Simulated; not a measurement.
G0W0 rungs for ZnIn2S4 (Fd-3m).

```xyz
14
Lattice="0.0000 5.2950 5.2950 5.2950 0.0000 5.2950 5.2950 5.2950 0.0000" Properties=species:S:1:pos:R:3 pbc="T T T"
Zn    5.2950    5.2950    5.2950
Zn    7.9425    7.9425    7.9425
In    1.3237    1.3237    1.3237
In    1.3237    3.9713    3.9713
In    3.9713    3.9713    1.3237
In    3.9713    1.3237    3.9713
S     3.9293    3.9293    3.9293
S     9.3082    6.5768    6.5768
S     6.6607    6.6607    3.9293
S     6.5768    9.3082    6.5768
S     3.9293    6.6607    6.6607
S     9.3082    9.3082    9.3082
S     6.6607    3.9293    6.6607
S     6.5768    6.5768    9.3082
```

Geometry: measured cell, ions relaxed with LDA. The runs that relaxed it are not among those shown.

Runs so far (start LDA, hard PAW files, 4×4×4 mesh). Times are wall times on 1 × NVIDIA GB200 (shared by 2 runs) with 16 threads of Arm Neoverse V2, shared host, good to a factor of about two.

```
bands summed  cutoff (eV)  gap on the mesh (eV)  time
         863          110                 2.199  37 s
        1580          170                 2.192  92 s
```

**Question.** What should the next rung give, with 3077 bands and screening to 270 eV, and where is the limit?

The error falls about as one over the bands when the cutoff rises with them. A line through the two highest rungs given predicts 2.188 eV; the run gave 2.193 eV, a miss of 0.005 eV, so the law fails here: the steps don't follow it yet. The two highest rungs put the limit near 2.195 eV, the pair below near 2.184 eV; neither can be trusted until a further rung is run.

Gaps are over the mesh's points; an edge off the mesh would be missed. Limits: not at the basis limit; no spin-orbit coupling.

[Paths, hosts, dates, memory and timing lines, banners, echoed tables and standing remarks are left out of the program output.]

[Logs are printed without paths, hosts, clocks, repeated set-up lines and the standing remarks that a program may print on its own settings, such as how far it seeks lower states.]

[Runs of the session that timed out or met a known fault of the program may be left out.]

[Cells called generated may have been cut or substituted from an entry of the Crystallography Open Database or the Materials Project.]

[Hosts, paths, dates, database ids (printed as entryN), source tags and the programs' standing remarks are cut or masked in the printed files.]
